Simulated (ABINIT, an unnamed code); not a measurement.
# LiGeN (P6_3mc): one start, several treatments of the self-energy

Wanted: the gap of LiGeN (P6_3mc) under several approximations, with cost.

Method: PBE and many-body steps on it, plane waves, in ABINIT 10.8.3.

## Step 1: The structure

The structure is hexagonal, space group P6_3mc (No. 186). The conventional cell has a = 3.012 Å, b = 3.012 Å, c = 9.419 Å, α = 90.00°, β = 90.00°, γ = 120.00°. Nearest to Li lie 3 N at 2.18 Å. Nearest to Ge lie 3 N at 2.00 Å. Nearest to N lie 3 Ge at 2.00 Å and 3 Li at 2.18 Å. Farther neighbours and most contacts between anions are not listed.

The cell and positions are those that the Materials Project relaxed with its own functionals (PBE, PBE+U or r2SCAN), kept fixed.

## Step 2: Empty states on the mesh, 3×3×1 mesh, 156 bands

This step: ABINIT 10.8.3; DFT, PBE, plane waves, norm-conserving pseudopotentials.

The sums over transitions need many empty states on a uniform mesh; this step solves for them.

Input file run.abi:

```
acell 3*1.0 Angstrom
rprim 
  3.012408535488 -0.000000000022 0.000000000000
  -1.506204267725 2.608822318321 0.000000000000
  0.000000000000 0.000000000000 9.419459000000
ntypat 3
znucl 3 32 7
natom 6
typat 1 1 2 2 3 3
xred 
  0.666666666667 0.333333333333 0.743392000000
  0.333333333333 0.666666666667 0.243392000000
  -0.000000000000 -0.000000000000 0.498023000000
  -0.000000000000 -0.000000000000 0.998023000000
  0.333333333333 0.666666666667 0.603223000000
  0.666666666667 0.333333333333 0.103223000000
pp_dirpath "pseudos"
pseudos "Li.upf, Ge.upf, N.upf"
ecut 36
ngkpt 3 3 1
nshiftk 1
shiftk 0 0 0
kptopt 1
chksymbreak 0
iscf -2
irdden 1
istwfk *1
nband 156
nbdbuf 14
tolwfr 1e-09
nstep 60
prtvol 0
indata_prefix "in"
outdata_prefix "out"
tmpdata_prefix "tmp"
```

Run with:

```sh
OMP_NUM_THREADS=1 mpirun -n 4 abinit run.abi > log
```

Numbers of over 12 decimals in the logs are rounded to 6 here.

Log:

```text
.Version 10.8.3 of ABINIT. v10.8.2 released Aug 2026.

 Symmetries : space group P6_3 m c (#186); Bravais hP (primitive hexag.)
[... echo of the input left out ...]
== DATASET  1 ==================================================================
-   mpi_nproc: 4, omp_nthreads: 1 (-1 if OMP is not activated)
-    --> not optimal distribution: autoparal keyword recommended in input file <--

--- !DatasetInfo
iteration_state: {dtset: 1, }
dimensions: {natom: 6, nkpt: 3, mband: 156, nsppol: 1, nspinor: 1, nspden: 1, mpw: 5227, }
cutoff_energies: {ecut:  36.0, pawecutdg:  -1.0, }
[...]
2.75988    2.75988    2.75990    2.76613    2.80998    2.80998    2.81160    2.81160
   2.81637    2.83694    2.84511    2.84511    2.85062    2.85062    2.88519    2.89445
   2.89449    2.90300    2.92175    2.92243
 prteigrs : prtvol=0 or 1, do not print more k-points.

== END DATASET(S) ==============================================================
================================================================================

 -outvars: echo values of variables after computation  --------
            nband         156
             nkpt           3
          spgroup         186
 [... the other variables as echoed above ...]

 Calculation completed.
```

Run time: 27 s. Hardware: 4 MPI ranks of Arm Neoverse V2, shared host; peak memory 0.36 GiB.

Numbers from this step:

```yaml
gap: 2.611 eV
k_of_the_valence_top: 0.3333, 0.3333, 0
k_of_the_conduction_bottom: 0.3333, 0.3333, 0
least_direct_gap: 2.611 eV
k_points_computed: 3
lowest_point_of_the_top_converged_band_above_the_valence_top: 71.8925 eV
```

On this mesh the gap is 2.611 eV.

The density comes from a self-consistent run that is not shown.

## Step 3: Screening, 3×3×1 mesh, 71 bands, screening to 114.3 eV

The RPA dielectric matrix is built and inverted for each q.

This step: RPA screening on PBE, plane waves, norm-conserving pseudopotentials.

Edit run.abi of step 2 so:

```diff
@@ -24,10 +24,11 @@
 chksymbreak 0
-iscf -2
-irdden 1
 istwfk *1
-nband 156
-nbdbuf 14
-tolwfr 1e-09
-nstep 60
-prtvol 0
+occopt 1
+irdwfk 1
+optdriver 3
+nband 71
+ecuteps 4.2
+inclvkb 2
+awtr 1
+symchi 1
 indata_prefix "in"
```

Log:

```text
.Version 10.8.3 of ABINIT. v10.8.2 released Aug 2026.

 Symmetries : space group P6_3 m c (#186); Bravais hP (primitive hexag.)
[... echo of the input left out ...]
== DATASET  1 ==================================================================
-   mpi_nproc: 4, omp_nthreads: 1 (-1 if OMP is not activated)

--- !DatasetInfo
iteration_state: {dtset: 1, }
dimensions: {natom: 6, nkpt: 3, mband: 71, nsppol: 1, nspinor: 1, nspden: 1, mpw: 5227, }
cutoff_energies: {ecut:  36.0, pawecutdg:  -1.0, }
electrons: {nelect:   4.40000000E+01, charge:   0.00000000E+00, occopt:   1.00000000E+00, tsmear:   1.00000000E-02, }

 SCREENING: Calculation of the susceptibility and dielectric matrices

 Based on a program developped by R.W. Godby, V. Olevano, G. Onida, and L. Reining.
 Incorporated in ABINIT by V. Olevano, G.-M. Rignanese, and M. Torrent.
.Using double precision arithmetic ; gwpc =  8

[... cell and pseudopotentials left out ...]
--------------------------------------------------------------------------------

 ==== K-mesh for the wavefunctions ====
 Number of points in the irreducible wedge :     3
[... list of points left out ...]
 Together with 12 symmetry operations and time-reversal symmetry
 yields     9 points in the full Brillouin Zone.

 ==== Q-mesh for the screening function ====
 Number of points in the irreducible wedge :     3
[... list of points left out ...]
 Together with 12 symmetry operations and time-reversal symmetry
 yields     9 points in the full Brillouin Zone.

 setmesh: FFT mesh size selected  =    18x   18x   72
          total number of points  =        23328

 vcoul_init : cutoff-mode = AUXILIARY_FUNCTION
 q-points for optical limit:   1
     1)      0.000010    0.000020    0.000030

- screening: taking advantage of time-reversal symmetry
- Maximum band index for partially occupied states nbvw = 22
- Remaining bands to be divided among processors   nbcw = 49
- Number of bands treated by each node ~12

 Number of electrons calculated from density =   44.0000; Expected =   44.0000
 average of density, n =  0.088079
 r_s =    1.3943
 omega_plasma =   28.6280 [eV]

 calculating chi0 at frequencies [eV] :
  1    0.000000E+00    0.000000E+00
  2    0.000000E+00    2.862803E+01

--------------------------------------------------------------------------------
  q-point number  1        q = ( 0.000000, 0.000000, 0.000000) [r.l.u.]
--------------------------------------------------------------------------------
[... chi0 elements left out ...]
 For q-point:  0.000010 0.000020 0.000030
  dielectric constant =  11.9728
  dielectric constant without local fields =  13.5160

  Average fulfillment of the sum rule on Im[epsilon] for q-point    1 :     43.45  [%]
[... wings left out ...]
  q-point number  2        q = ( 0.333333, 0.000000, 0.000000) [r.l.u.]
--------------------------------------------------------------------------------
[... chi0 elements left out ...]
  Average fulfillment of the sum rule on Im[epsilon] for q-point    2 :     41.83  [%]

 [... 1 further q-points ...]
```

Wall time 6.8 s (4 MPI ranks); peak memory 0.65 GiB.

Numbers from this step:

```yaml
eps_infinity_with_local_fields_on_this_mesh_along_the_program_s_q_direction: 11.97
the_same_without_local_fields: 13.52
plasma_frequency: 28.63 eV
plane_waves_in_the_screening_matrix: 215
```

Local fields lower ε∞ by 11 %. On a Γ-centred mesh this coarse the value itself is usually too large, while a short band sum pulls it down.

## Step 4: G0W0, Godby-Needs plasmon pole

The self-energy is evaluated for the states that the input lists, and the levels follow from it, in one-shot runs by the linearised quasiparticle equation.

This step: G0W0 on PBE, plane waves, norm-conserving pseudopotentials.

Edit run.abi of step 3 so:

```diff
@@ -27,8 +27,17 @@
 irdwfk 1
-optdriver 3
+optdriver 4
 nband 71
+gwcalctyp 0
+ecutsigx 36
+symsigma 1
+nkptgw 2
+kptgw 
+  0.3333333333 0.3333333333 0.0000000000
+  0.0000000000 0.0000000000 0.0000000000
+bdgw 
+  21 24
+  18 24
 ecuteps 4.2
-inclvkb 2
-awtr 1
-symchi 1
+irdscr 1
+ppmodel 1
 indata_prefix "in"
```

Log:

```text
.Version 10.8.3 of ABINIT. v10.8.2 released Aug 2026.

 Symmetries : space group P6_3 m c (#186); Bravais hP (primitive hexag.)
[... echo of the input left out ...]
== DATASET  1 ==================================================================
-   mpi_nproc: 4, omp_nthreads: 1 (-1 if OMP is not activated)

--- !DatasetInfo
iteration_state: {dtset: 1, }
dimensions: {natom: 6, nkpt: 3, mband: 71, nsppol: 1, nspinor: 1, nspden: 1, mpw: 5227, }
cutoff_energies: {ecut:  36.0, pawecutdg:  -1.0, }
electrons: {nelect:   4.40000000E+01, charge:   0.00000000E+00, occopt:   1.00000000E+00, tsmear:   1.00000000E-02, }

 SIGMA: Calculation of the GW corrections

 Based on a program developped by R.W. Godby, V. Olevano, G. Onida, and L. Reining.
 Incorporated in ABINIT by V. Olevano, G.-M. Rignanese, and M. Torrent.
.Using double precision arithmetic ; gwpc =  8

[... cell and pseudopotentials left out ...]
--------------------------------------------------------------------------------

 ==== K-mesh for the wavefunctions ====
 Number of points in the irreducible wedge :     3
[... list of points left out ...]
 Together with 12 symmetry operations and time-reversal symmetry
 yields     9 points in the full Brillouin Zone.

 ==== Q-mesh for screening function ====
 Number of points in the irreducible wedge :     3
[... list of points left out ...]
 Together with 12 symmetry operations and time-reversal symmetry
 yields     9 points in the full Brillouin Zone.

 vcoul_init : cutoff-mode = AUXILIARY_FUNCTION
 q-points for optical limit:   1
     1)      0.000010    0.000020    0.000030
 setmesh: FFT mesh size selected  =    27x   27x  100
          total number of points  =        72900

 Number of electrons calculated from density =   44.0000; Expected =   44.0000
 average of density, n =  0.088079
 r_s =    1.3943
 omega_plasma =   28.6280 [eV]

 === KS Band Gaps ===
  >>>> For spin  1
   Minimum direct gap =   2.6112 [eV], located at k-point      :   0.3333  0.3333  0.0000
   Fundamental gap    =   2.6112 [eV], Top of valence bands at :   0.3333  0.3333  0.0000
                                       Bottom of conduction at :   0.3333  0.3333  0.0000
 SIGMA fundamental parameters:
 PLASMON POLE MODEL  1
 number of plane-waves for SigmaX                 5227
 number of plane-waves for SigmaC and W            215
 number of plane-waves for wavefunctions          5227
 number of bands                                    71
 number of independent spin polarizations            1
 number of spinorial components                      1
 number of k-points in IBZ                           3
 number of q-points in IBZ                           3
 number of symmetry operations                      12
 number of k-points in BZ                            9
 number of q-points in BZ                            9
 number of frequencies for dSigma/dE                 9
 frequency step for dSigma/dE [eV]                0.25
 number of omega for Sigma on real axis              0
 max omega for Sigma on real axis  [eV]           0.00
 zcut for avoiding poles [eV]                     0.10

 EPSILON^-1 parameters (SCR file):
 dimension of the eps^-1 matrix on file            215
 dimension of the eps^-1 matrix used               215
 number of plane-waves for wavefunctions          5227
 number of bands                                    71
 number of q-points in IBZ                           3
 number of frequencies                               2
 number of real frequencies                          1
 number of imag frequencies                          1

 matrix elements of self-energy operator (all in [eV])

 Perturbative Calculation

--- !SelfEnergy_ee
iteration_state: {dtset: 1, }
kpoint     : [   0.333,    0.333,    0.000, ]
spin       : 1
KS_gap     :    2.611
QP_gap     :    3.680
Delta_QP_KS:    1.069
data: !SigmaeeData |
     Band     E0 <VxcDFT>   SigX SigC(E0)      Z dSigC/dE  Sig(E)    E-E0       E
       21   2.661 -12.067 -15.215   2.416   0.789  -0.267 -12.645  -0.578   2.082
       22   3.782 -13.602 -16.551   2.409   0.787  -0.271 -14.026  -0.425   3.358
       23   6.394 -11.545  -7.315  -3.425   0.800  -0.250 -10.901   0.644   7.038
       24   6.394 -11.545  -7.315  -3.425   0.800  -0.250 -10.901   0.644   7.038

--- !SelfEnergy_ee
iteration_state: {dtset: 1, }
kpoint     : [   0.000,    0.000,    0.000, ]
spin       : 1
KS_gap     :    2.863
QP_gap     :    3.304
Delta_QP_KS:    0.441
data: !SigmaeeData |
     Band     E0 <VxcDFT>   SigX SigC(E0)      Z dSigC/dE  Sig(E)    E-E0       E
       18   2.830 -17.416 -21.052   4.172   0.760  -0.316 -17.008   0.407   3.237
       19   2.830 -17.416 -21.052   4.172   0.760  -0.316 -17.008   0.407   3.237
       20   2.831 -17.416 -21.052   4.172   0.760  -0.316 -17.008   0.408   3.239
       21   2.831 -17.416 -21.052   4.172   0.760  -0.316 -17.008   0.408   3.239
       22   3.645 -14.894 -17.982   3.224   0.770  -0.300 -14.790   0.104   3.749
       23   6.507 -12.738  -8.133  -3.921   0.798  -0.253 -12.193   0.546   7.053
       24   7.465 -13.785  -8.696  -4.064   0.792  -0.263 -12.973   0.812   8.277

== END DATASET(S) ==============================================================
================================================================================

 -outvars: echo values of variables after computation  --------
           etotal      0.0000000000E+00
            nband          71
             nkpt           3
          spgroup         186
 [... the other variables as echoed above ...]

 Calculation completed.
```

Elapsed: 4.9 s, on 4 MPI ranks; peak memory 0.43 GiB.

This step gave:

- G0W0 gap on the points computed: 3.289 eV
- starting gap on the mesh: 2.611 eV
- k of the valence top: 0, 0, 0
- k of the conduction bottom: 0.3333, 0.3333, 0
- Z at the valence top: 0.77
- Z at the conduction bottom: 0.8
- least direct G0W0 gap on the computed points: 3.304 eV

The gap on the mesh goes from 2.61 eV to 3.29 eV, a correction of +0.68 eV.

## Step 5: G0W0, von der Linden-Horsch plasmon pole

Edit run.abi of step 4 so:

```diff
@@ -41,3 +41,3 @@
 irdscr 1
-ppmodel 1
+ppmodel 3
 indata_prefix "in"
```

Log:

```text
.Version 10.8.3 of ABINIT. v10.8.2 released Aug 2026.

 Symmetries : space group P6_3 m c (#186); Bravais hP (primitive hexag.)
[... echo of the input left out ...]
== DATASET  1 ==================================================================
-   mpi_nproc: 4, omp_nthreads: 1 (-1 if OMP is not activated)

--- !DatasetInfo
iteration_state: {dtset: 1, }
dimensions: {natom: 6, nkpt: 3, mband: 71, nsppol: 1, nspinor: 1, nspden: 1, mpw: 5227, }
cutoff_energies: {ecut:  36.0, pawecutdg:  -1.0, }
electrons: {nelect:   4.40000000E+01, charge:   0.00000000E+00, occopt:   1.00000000E+00, tsmear:   1.00000000E-02, }

 SIGMA: Calculation of the GW corrections

 Based on a program developped by R.W. Godby, V. Olevano, G. Onida, and L. Reining.
 Incorporated in ABINIT by V. Olevano, G.-M. Rignanese, and M. Torrent.
.Using double precision arithmetic ; gwpc =  8

[... cell and pseudopotentials left out ...]
--------------------------------------------------------------------------------

 ==== K-mesh for the wavefunctions ====
 Number of points in the irreducible wedge :     3
[... list of points left out ...]
 Together with 12 symmetry operations and time-reversal symmetry
 yields     9 points in the full Brillouin Zone.

 ==== Q-mesh for screening function ====
 Number of points in the irreducible wedge :     3
[... list of points left out ...]
 Together with 12 symmetry operations and time-reversal symmetry
 yields     9 points in the full Brillouin Zone.

 vcoul_init : cutoff-mode = AUXILIARY_FUNCTION
 q-points for optical limit:   1
     1)      0.000010    0.000020    0.000030
 setmesh: FFT mesh size selected  =    27x   27x  100
          total number of points  =        72900

 Number of electrons calculated from density =   44.0000; Expected =   44.0000
[...]
number of omega for Sigma on real axis              0
 max omega for Sigma on real axis  [eV]           0.00
 zcut for avoiding poles [eV]                     0.10

 EPSILON^-1 parameters (SCR file):
 dimension of the eps^-1 matrix on file            215
 dimension of the eps^-1 matrix used               215
 number of plane-waves for wavefunctions          5227
 number of bands                                    71
 number of q-points in IBZ                           3
 number of frequencies                               2
 number of real frequencies                          1
 number of imag frequencies                          1

 matrix elements of self-energy operator (all in [eV])

 Perturbative Calculation

--- !SelfEnergy_ee
iteration_state: {dtset: 1, }
kpoint     : [   0.333,    0.333,    0.000, ]
spin       : 1
KS_gap     :    2.611
QP_gap     :    3.808
Delta_QP_KS:    1.197
data: !SigmaeeData |
     Band     E0 <VxcDFT>   SigX SigC(E0)      Z dSigC/dE  Sig(E)    E-E0       E
       21   2.661 -12.067 -15.215   2.036   0.859  -0.164 -13.023  -0.956   1.704
       22   3.782 -13.602 -16.551   2.122   0.854  -0.171 -14.309  -0.707   3.076
       23   6.394 -11.545  -7.315  -3.662   0.862  -0.160 -11.055   0.490   6.884
[...]
--- !SelfEnergy_ee
iteration_state: {dtset: 1, }
kpoint     : [   0.000,    0.000,    0.000, ]
spin       : 1
KS_gap     :    2.863
QP_gap     :    3.347
Delta_QP_KS:    0.484
data: !SigmaeeData |
     Band     E0 <VxcDFT>   SigX SigC(E0)      Z dSigC/dE  Sig(E)    E-E0       E
[...]
23   6.507 -12.738  -8.133  -4.138   0.861  -0.162 -12.336   0.402   6.910
       24   7.465 -13.785  -8.696  -4.230   0.855  -0.169 -13.050   0.735   8.199

== END DATASET(S) ==============================================================
================================================================================

 -outvars: echo values of variables after computation  --------
           etotal      0.0000000000E+00
            nband          71
             nkpt           3
          spgroup         186
 [... the other variables as echoed above ...]

 Calculation completed.
```

Wall time 4.2 s (4 MPI ranks); peak memory 0.43 GiB.

This step gave:

```yaml
g0w0_gap_on_the_points_computed: 3.322 eV
starting_gap_on_the_mesh: 2.611 eV
k_of_the_valence_top: 0, 0, 0
k_of_the_conduction_bottom: 0.3333, 0.3333, 0
z_at_the_valence_top: 0.841
z_at_the_conduction_bottom: 0.862
least_direct_g0w0_gap_on_the_computed_points: 3.348 eV
```

Against G0W0 in ABINIT (3×3×1 mesh, 71 bands, screening to 114.3 eV, Godby-Needs plasmon pole), the gap moves by +0.033 eV.

## Step 6: G0W0, Hybertsen-Louie plasmon pole

Edit run.abi of step 5 so:

```diff
@@ -41,3 +41,3 @@
 irdscr 1
-ppmodel 3
+ppmodel 2
 indata_prefix "in"
```

Log:

```text
.Version 10.8.3 of ABINIT. v10.8.2 released Aug 2026.

 Symmetries : space group P6_3 m c (#186); Bravais hP (primitive hexag.)
[... echo of the input left out ...]
== DATASET  1 ==================================================================
-   mpi_nproc: 4, omp_nthreads: 1 (-1 if OMP is not activated)

--- !DatasetInfo
iteration_state: {dtset: 1, }
dimensions: {natom: 6, nkpt: 3, mband: 71, nsppol: 1, nspinor: 1, nspden: 1, mpw: 5227, }
cutoff_energies: {ecut:  36.0, pawecutdg:  -1.0, }
[...]
Band     E0 <VxcDFT>   SigX SigC(E0)      Z dSigC/dE  Sig(E)    E-E0       E
[...]
23   6.507 -12.738  -8.133  -4.138   0.857  -0.167 -12.338   0.400   6.907
       24   7.465 -13.785  -8.696  -4.196   0.854  -0.171 -13.022   0.763   8.228

== END DATASET(S) ==============================================================
================================================================================

 -outvars: echo values of variables after computation  --------
           etotal      0.0000000000E+00
            nband          71
             nkpt           3
          spgroup         186
 [... the other variables as echoed above ...]

 Calculation completed.
```

Wall time 4.9 s (4 MPI ranks); peak memory 0.43 GiB.

Numbers from this step:

```yaml
g0w0_gap_on_the_points_computed: 3.362 eV
starting_gap_on_the_mesh: 2.611 eV
k_of_the_valence_top: 0, 0, 0
k_of_the_conduction_bottom: 0, 0, 0
least_direct_g0w0_gap_on_the_computed_points: 3.362 eV
```

Against G0W0 in ABINIT (3×3×1 mesh, 71 bands, screening to 114.3 eV, Godby-Needs plasmon pole), the gap moves by +0.073 eV.

(Continued in part 2 of 2.)

[Paths, hosts, dates, memory and timing lines, banners, echoed tables and standing remarks are left out of the program output.]

[Logs are printed without paths, hosts, clocks, repeated set-up lines and the standing remarks that a program may print on its own settings, such as how far it seeks lower states.]

[Runs of the session that timed out or met a known fault of the program may be left out.]

[Hosts, paths, dates, database ids (printed as entryN), source tags and the programs' standing remarks are cut or masked in the printed files.]

[G0W0 gaps are taken among the corrected bands and points alone; a level outside them can change the order at an edge.]

[Where the unnamed code stands beside ABINIT at settings called matched, ABINIT's density can come from a denser mesh and the files from another edition; pairs whose starting gaps differed by over 0.03 eV were left out, so agreement reads better than it is.]
